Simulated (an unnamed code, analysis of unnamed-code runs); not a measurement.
# V_O (site 2) in Li3VO4 (Pmn2_1): configuration coordinates and capture (+1/0), part 2 of 3

Aim: the energy curves of two charge states of V_O (site 2) in Li3VO4 (Pmn2_1) along the line between their structures, and what follows for transitions and capture. Model: a cell of 64 host atoms with 1 O taken out, both states relaxed beforehand.

unnamed code; plane-wave PAW DFT, LDA; two charge states of a defect supercell on the line between their minima, with what follows for optical transitions and capture.

So far. Step 3 (Points between and beyond the minima): On a common scale the upper curve is charge +1 with an electron at the conduction bottom, so its minimum is set 1.45 eV (gap less level) over that of charge 0. Step 4 (Analysis of the line): ΔQ = 1.769 amu½ Å, ΔR = 0.591 Å, so the mode's mass is 9.0 amu. Point groups read at 0.1 Å tolerance: m (lower state), m (upper state).

### Step 5. Vertical changes of charge, corrected

Level of this step: place-levels on LDA runs: charge-transition levels and formation energies with image-charge correction and potential alignment at the atomic sites (unnamed code).

In an optical transition the ions can't follow, so only the electrons screen the change of charge; place-levels corrects the end points with that in mind.

The input, cc1.vertical.yaml:

```yaml
host:
  run: host.point.run
  levels_from: { run: edges.point.run }
states: [qp1_M1.point.run, q0.point.run]
geometry_from:
  qp1_M1.point.run: qp1_M1.relax_smeared.run
  q0.point.run: q0.relax_smeared.run
  host.point.run: host.relax.run
  cc1.qp1_M1.l1.run: qp1_M1.relax_smeared.run
  cc1.q0.l0.run: q0.relax_smeared.run
chemical_potentials:
  O:
    energy: -552.351713
    dataset: "<sha256 of the dataset>"
epsilon: [3.25, 3.13, 3.33]
static_epsilon: [6.65, 6.29, 7.7]
vertical:
  - { from: cc1.qp1_M1.l1.run, to: cc1.q0.l1.run, alignment: { sites: { defect_position: [0.372657, 0.555013, 0.317644] } } }
  - { from: cc1.q0.l0.run, to: cc1.qp1_M1.l0.run, alignment: { sites: { defect_position: [0.372657, 0.555013, 0.317644] } } }
```

Launch:

```bash
$ dft place-levels cc1.vertical.yaml -- --threads 4 --pin off --max-ram 7536MiB
```

Numbers of over 12 decimals in the logs are rounded to 6 here.

The program printed:

```text
[...]
(+1/0) 2.653 eV above the valence edge, 1.452 eV under the conduction edge
formation energy of charge +1: +3.344 eV with the Fermi level at the valence edge
formation energy of charge 0: +5.997 eV with the Fermi level at the valence edge
vertical +1 to 0: -0.754 eV against the conduction edge, +3.350 eV against the valence edge
  from vertical[0].from (cc1.qp1_M1.l1.run) to vertical[0].to (cc1.q0.l1.run): correction +0.151 eV (with +0.000 eV of the moments' energy among images, +0.134 omitted), at epsilon [3.25, 3.13, 3.33], the first's at [6.65, 6.29, 7.7]; [...]
  one-particle level at charge +1: +2.360 eV over the valence edge, correction -0.499 eV
  of that level: its mesh has one k-point along a cell vector, or a list of points, so that it can be tenths of an eV off: output.eigenstates.nscf_kmesh removes part of the error, and two divisions an axis in kpoints.mp_grid remove most of it
  one-particle level at charge 0: +4.235 eV over the valence edge, correction +0.802 eV
[...]
charge 0: +0.000 eV for its dipole among its images, +0.062 omitted
  of states[0] (qp1_M1.point.run): how wide its charge is, is not read beside other atoms or cores, and a band state would take no correction. [...]
  of states[1] (q0.point.run): its only k-point is the zone centre, where a defect's energies can be off by tenths of an eV or more: see "From the zone centre to a mesh" in the quickstart; [...]
  of vertical[0].from (cc1.qp1_M1.l1.run): its only k-point is the zone centre, where a defect's energies can be off by tenths of an eV or more: see "From the zone centre to a mesh" in the quickstart; [...]
  of vertical[0].to (cc1.q0.l1.run): its only k-point is the zone centre, where a defect's energies can be off by tenths of an eV or more: see "From the zone centre to a mesh" in the quickstart
  of vertical[1].from (cc1.q0.l0.run): its only k-point is the zone centre, where a defect's energies can be off by tenths of an eV or more: see "From the zone centre to a mesh" in the quickstart
  of vertical[1].to (cc1.qp1_M1.l0.run): its only k-point is the zone centre, where a defect's energies can be off by tenths of an eV or more: see "From the zone centre to a mesh" in the quickstart; [...]
```

The job ended after 0.35 s (4 threads of Arm Neoverse V1, shared host).

Vertical changes of charge, corrected (eV). The first two columns give the cost with the electron taken from or given to that edge; the vertical level is the first column, with its sign turned where an electron leaves. One-particle levels count from the valence top, with their correction in brackets; a star marks one that the program finds not clear of the host's bands.

```csv
charges,"cost, electron at the valence top","cost, electron at the conduction bottom",correction,"one-particle level, first charge",second charge
+1 to 0,3.35,-0.75,0.15,2.36 (-0.50),4.24 (+0.80) *
0 to +1,-1.86,2.25,0.56,2.97 (+0.13),0.73 (-1.25)
```

### Step 6. Orbitals for the electron–phonon coupling

The coupling needs overlaps of orbitals at neighbouring structures, which the program takes from norm-conserving runs with a tight threshold. They are made at the minimum of charge 0, the less charged state, and at four steps along the line, two short and two twice as long. The cutoff is set under the files' recommended 1143 eV to save time; its effect on the coupling is not tested here.

The input cc1.nc0/input.yaml has the atoms of cc1.q0.l0/input.yaml; these sections differ:

```yaml
crystal:
  symmetry: { detect: false }
basis:
  xc_grid: 2
  ecutwfc: 820
hamiltonian:
  xc: lda
  pseudopotentials: { kind: nc }
scf:
  occupations: { method: fermi_dirac, width: 0.01 }
  max_iter: 120
  lower_state_search: "off"
  n_extra_bands: 69
  convergence: { dr2_threshold: "1.0e-12 eV" }
output:
  orbitals: { bands: [v30, c30], seedname: "../cc1.nc0" }
  eigenstates: { localisation: true }
checkpoint:
  write: "../cc1.nc0.run"
  compress: false
  write_wavefunctions: true
  write_every: 100000
```

Left out against it: crystal.host.

Launch:

```bash
$ dft run input.yaml --threads 4 --pin off --max-ram 7536MiB --backend cpu --events-out ev --progress --plain --runs-dir out
```

The program printed:

```text
[...]
Warning: basis.ecutwfc = 820 eV is below the records' recommended 1142.878222 eV, and the density's cutoff is lower with it unless basis.ecutrho_ratio is high enough to keep the records' density cutoff: compare with a run at a higher cutoff
[...]
Crystal: 63 atoms, lattice volume = 635.003 Å³
Basis set: ecut = 820 eV, 33851 PW (Γ), exchange–correlation on 180×180×180 points (8 copies of the dense FFT grid, shifted against one another)
Bands: 250, of which v1, the nominal top of the filled ones, is band 181 counted from 1 (180 counted from 0)
Symmetry: 1 space group operations
k-points: 1
[...]
SCF iter   1: F=—  HF=-34720.826228 eV  |F-HF|=—  |Δ(HF+E_count)|=         —  Δρ=9.74e-2  dr2=6.57e1  ethr=3.10e-3  ⟨swp⟩=5.0  Hψ=1048  notcnv=0  defer=27
[...]
SCF iter  24: F=-34706.801577 eV  HF=-34706.801577 eV  |F-HF|=3.64e-11  |Δ(HF+E_count)|=    0.00e0  Δρ=9.33e-9  dr2=5.07e-13  ethr=1.00e-12  ⟨swp⟩=3.0  Hψ=576  notcnv=0
Converged-ψ floor refinement (derivative, response, wavefunction or occupation consumer): ⟨swp⟩=7.0  Hψ=785  notcnv=0
SCF 1 converged in 24 iterations: F = -34706.801577 eV  dr2 = 5.07e-13
SCF converged after 24 iterations
Free energy (F): -34706.801577 eV
[...]
Internal energy: -34706.801577 eV  (E = F + TS)
E sigma→0 (E₀):  -34706.801577 eV
Fermi energy:    6.708846 eV
[...]
--- Band table (eV) ---
[...]
```

The job ended after 27 s (4 threads; peak memory 1.3 GiB; 99 s of CPU time).

Levels next to the filling edge (bands from 0):

```csv
spin,band,energy (eV),occupation,spread over (atoms)
both,175,2.931,2.00,22.1
both,176,2.958,2.00,24.5
both,177,3.007,2.00,23.8
both,178,3.037,2.00,29.5
both,179,3.064,2.00,33.2
both,180,6.131,2.00,3.0
both,181,7.293,0.00,8.6
both,182,7.295,0.00,11.1
both,183,7.342,0.00,9.5
both,184,7.343,0.00,8.0
both,185,7.345,0.00,8.6
```

The displaced runs:

```csv
Q (amu½ Å),outcome,energy less the first (meV),time
-0.1060,converged,1.46,21 s
-0.0530,converged,0.33,21 s
0.0530,converged,0.46,22 s
0.1060,converged,1.71,22 s
```

### Step 7. The coupling

The slope of the matrix element between the defect level and the band-edge states, along the line, is the coupling that drives capture.

The input, cc1.yaml:

```yaml
reference: cc1.nc0.orbitals
displaced: [cc1.nc1.orbitals, cc1.nc2.orbitals, cc1.nc3.orbitals, cc1.nc4.orbitals]
states: [v8, c8]
```

Launch:

```bash
$ dft overlap-orbitals cc1.yaml
```

The program printed:

```text
5 exports of 60 bands, 1 k-points, 1 spin channels
  cc1.nc1.orbitals: displacement 0.0354 Å, of one atom 0.0240 Å at most, of the centre of mass 0.0000 Å (removed); Q -0.10601 amu^1/2 Å
[...]
electron–phonon couplings W at the reference, in eV/(amu^1/2 Å), by a polynomial of degree 3 in Q (geometries fitted: 4); the fit error is an estimate, the difference from a quadratic fit; collinearity error 6.5e-8
k-point 0 (0.0000, 0.0000, 0.0000)
  state  energy (eV)  occupation  completeness       dE/dQ
  v8          2.8947      2.0000      0.999876     0.03274
  v7          2.9016      2.0000      0.999972    -0.03383
  v6          2.9312      2.0000      0.999939    -0.03292
  v5          2.9575      2.0000      0.999970    -0.04815
  v4          3.0067      2.0000      0.999957     0.00983
  v3          3.0370      2.0000      0.999947    -0.04549
  v2          3.0640      2.0000      0.999961    -0.00789
  v1          6.1309      2.0000      0.999938     0.43108
  c1          7.2927      0.0000      0.999942    -0.03671
  c2          7.2952      0.0000      0.999969    -0.00836
  c3          7.3422      0.0000      0.999977    -0.01056
  c4          7.3427      0.0000      0.999986    -0.01491
  c5          7.3451      0.0000      0.999956    -0.05866
  c6          7.3805      0.0000      0.999951    -0.01948
  c7          7.4065      0.0000      0.999933    -0.02656
  c8          7.4162      0.0000      0.999984    -0.03768
  pair         difference (eV)         |W| |W corrected|   fit error   |W| (eV per Å of the norm)  derivative coupling of corrected W (1/(amu^1/2 Å))
  v8 v4                 0.1121    0.067449      0.067453    0.000044                     0.201831             0.601858
[...]
v1 c2                 1.1643    0.044162      0.044216    0.000010                     0.132147             0.037978
[...]
c3 c8                 0.0740    0.023638      0.023638    0.000000                     0.070733             0.319562
[...]
largest fit error between levels: 0.000044 eV/(amu^1/2 Å)
written to cc1.orbital_overlaps
```

Run time: 0.2 s. Hardware: 4 threads.

W = d⟨defect|H|band⟩/dQ in eV amu⁻½ Å⁻¹, root mean square over the states named: the first spread-out states under and over the defect level, with partners within 0.06 eV, five at most; they need not be the host's band edges:

```csv
carrier,spin,defect level,edge states,|W|,|W| with the projectors' correction,fit error,slope of the defect level (same unit)
hole,both,v1,v2 v3 v4,0.00583,0.00509,2.3e-6,0.431
electron,both,v1,c1 c2 c3 c4 c5,0.0247,0.0248,5.9e-6,0.431
```

The largest couplings of the defect level to single states of the window: c2 (+1.16 eV) 0.044, v6 (-3.20 eV) 0.043, c3 (+1.21 eV) 0.027, c8 (+1.28 eV) 0.026, c6 (+1.25 eV) 0.025.

### Step 8. Masses of the carriers

A charged centre draws or repels the carrier, by a factor that depends on its mass.

The input, masses/input.yaml:

```yaml
crystal:
  lattice:
    - [6.1884963874, 0.0, 0.0]
    - [0.0, 5.3281040998, 0.0]
    - [0.0, 0.0, 4.8145778224]
  atoms:
    - { symbol: Li, position: [0.2474250016, 0.6671768595, 0.0108647606] }
    - { symbol: Li, position: [0.2525749984, 0.3328231405, 0.5108647606] }
    - { symbol: Li, position: [0.7474250016, 0.3328231405, 0.5108647606] }
    - { symbol: Li, position: [0.7525749984, 0.6671768595, 0.0108647606] }
    - { symbol: Li, position: [0.5, 0.1693585223, 0.0112903797] }
    - { symbol: Li, position: [0.0, 0.8306414777, 0.5112903797] }
    - { symbol: V, position: [0.0, 0.1689326888, 0.0014975619] }
    - { symbol: V, position: [0.5, 0.8310673112, 0.5014975619] }
    - { symbol: O, position: [0.2270664972, 0.3207498863, 0.1112662774] }
    - { symbol: O, position: [0.0, 0.1712201206, 0.6487197532] }
    - { symbol: O, position: [0.7729335028, 0.3207498863, 0.1112662774] }
    - { symbol: O, position: [0.2729335028, 0.6792501137, 0.6112662774] }
    - { symbol: O, position: [0.7270664972, 0.6792501137, 0.6112662774] }
    - { symbol: O, position: [0.5, 0.1352885852, 0.6100262291] }
    - { symbol: O, position: [0.0, 0.8647114148, 0.1100262291] }
    - { symbol: O, position: [0.5, 0.8287798794, 0.1487197532] }
basis:
  ecutwfc: 420
  xc_grid: 2
hamiltonian:
  xc: lda
kpoints:
  mp_grid: { grid: [5, 5, 6] }
scf:
  occupations: { method: fixed }
  n_extra_bands: 6
  self_checks: high
output:
  eigenstates:
    kpoints:
      - [0.0, 0.5, 0.0]
      - [0.02954789, 0.5, 0.0]
      - [-0.02954789, 0.5, 0.0]
      - [0.0, 0.52543982, 0.0]
      - [0.0, 0.47456018, 0.0]
      - [0.0, 0.5, 0.02298792]
      - [0.0, 0.5, -0.02298792]
      - [-0.5, -0.09375, 0.40625]
      - [-0.47045211, -0.09375, 0.40625]
      - [-0.52954789, -0.09375, 0.40625]
      - [-0.5, -0.06831018, 0.40625]
      - [-0.5, -0.11918982, 0.40625]
      - [-0.5, -0.09375, 0.42923792]
      - [-0.5, -0.09375, 0.38326208]
checkpoint:
  read: "../edges.run"
```

Launch:

```bash
$ dft run input.yaml --threads 4 --pin off --max-ram 7536MiB --backend cpu --events-out ev --progress --plain --runs-dir out
```

The program printed:

```text
[...]
Crystal: 16 atoms, lattice volume = 158.751 Å³
Basis set: ecut = 420 eV, 3069 PW (Γ), exchange–correlation on 90×72×72 points (8 copies of the dense FFT grid, shifted against one another)
Bands: 52, of which v1, the nominal top of the filled ones, is band 46 counted from 1 (45 counted from 0)
Symmetry: 4 space group operations
[...]
k-points: 36 of 150 (time reversal used)
[...]
SCF 1 converged in 2 iterations: F = -11391.483850 eV  dr2 = 3.19e-8
[...]
NSCF: frozen V_eff on 14 k-points
SCF converged after 2 iterations
Free energy (F): -11391.483850 eV
[...]
Internal energy: -11391.483850 eV  (E = F + TS)
E sigma→0 (E₀):  -11391.483850 eV
Fermi energy:    3.275623 eV
[...]
--- Band table (eV; the first three rows and the last of 36) ---
[...]
[... further k-points left out ...]
```

Elapsed: 8 s, on 4 threads; peak memory 0.55 GiB; 31 s of CPU time.

Second differences of the edge levels at 0.03 Å⁻¹, averaged as inverse masses over directions and degenerate bands, give 7.74 mₑ for electrons and 2.68 mₑ for holes (no spin–orbit coupling). They enter the Sommerfeld factor and the thermal velocity alone.

### Step 9. Capture of an electron, charge +1 to 0

The curves, the energy released (gap less level) and the coupling give the rate of capture by emission of many phonons. The lines are broadened by 0.8 of the final state's quantum from a parabola through all points (the command fits its own curves, starred points included); the degeneracy counts equivalent final structures from the two point groups; the ions beyond the cell enter as one more mode, at the host's longitudinal optical energy from its linear-response run.

The input, cc1.electron.yaml:

```yaml
curves:
  runs:
    initial: [cc1.qp1_M1.lm1.run, cc1.qp1_M1.lm0.5.run, cc1.qp1_M1.l0.run, cc1.qp1_M1.l0.25.run, cc1.qp1_M1.l0.5.run, cc1.qp1_M1.l0.75.run, cc1.qp1_M1.l1.run, cc1.qp1_M1.l1.5.run, cc1.qp1_M1.l2.run]
    final: [cc1.q0.lm1.run, cc1.q0.lm0.5.run, cc1.q0.l0.run, cc1.q0.l0.25.run, cc1.q0.l0.5.run, cc1.q0.l0.75.run, cc1.q0.l1.run, cc1.q0.l1.5.run, cc1.q0.l2.run]
    polar_host:
      electronic_epsilon: 3.24
      static_epsilon: 6.85
      phonon_energy: "92.1 meV"
energy_released: "1.452 eV"
coupling: 0.0248
coupling_at: final
degeneracy: 1
carrier:
  effective_mass: 7.745
  charge_ratio: -1
  epsilon: 6.85
temperatures: [150, 250, 300, 400, 600, 700]
broadening: "24.7 meV"
```

Launch:

```bash
$ dft capture-carriers cc1.electron.yaml
```

The program printed:

```text
initial          Q = 1.6752 u^1/2 Å, phonon energy 0.03662 eV, fitted to 0.01766 eV r.m.s.
final            Q = 0.1949 u^1/2 Å, phonon energy 0.03219 eV, fitted to 0.02568 eV r.m.s.
crossing         none
off the line     0.0000 u^1/2 Å at the most
beyond the cell  phonon energy 0.09210 eV, Huang–Rhys factor 4.2696, in the rates and not in the crossing
volume           635.00 Å^3
   T (K)   rate (1/s)   Sommerfeld   C (cm^3/s)     σ (cm^2)
   150.0    1.6677e11     9.3451e1    9.8963e-9   3.3349e-15
   250.0    2.1306e11     7.2387e1    9.7934e-9   2.5563e-15
   300.0    2.5088e11     6.6080e1    1.0527e-8   2.5084e-15
   400.0    3.6009e11     5.7227e1    1.3085e-8   2.7003e-15
   600.0    7.2489e11     4.6725e1    2.1508e-8   3.6239e-15
   700.0    9.7915e11     4.3259e1    2.6897e-8   4.1957e-15
note: cc1.qp1_M1.lm1.run: stability_check_not_made
note: cc1.qp1_M1.lm0.5.run: stability_check_not_made
note: cc1.qp1_M1.l0.run: stability_check_not_made
note: cc1.qp1_M1.l0.25.run: stability_check_not_made
note: cc1.qp1_M1.l0.5.run: stability_check_not_made
note: cc1.qp1_M1.l0.75.run: stability_check_not_made
note: cc1.qp1_M1.l1.run: stability_check_not_made
note: cc1.qp1_M1.l1.5.run: stability_check_not_made
note: cc1.qp1_M1.l2.run: stability_check_not_made
```

The job ended after 0.5 s (4 threads).

(Part 2 of 3 ends here.)

[Logs are printed without paths, hosts, clocks, repeated set-up lines and the standing remarks that a program may print on its own settings, such as how far it seeks lower states.]

[Hosts, paths, dates, database ids (printed as entryN), source tags and the programs' standing remarks are cut or masked in the printed files.]

[For some hosts the program warned that the k-mesh of the response run may be too coarse for force constants and the static dielectric constant; such warnings are not shown here.]
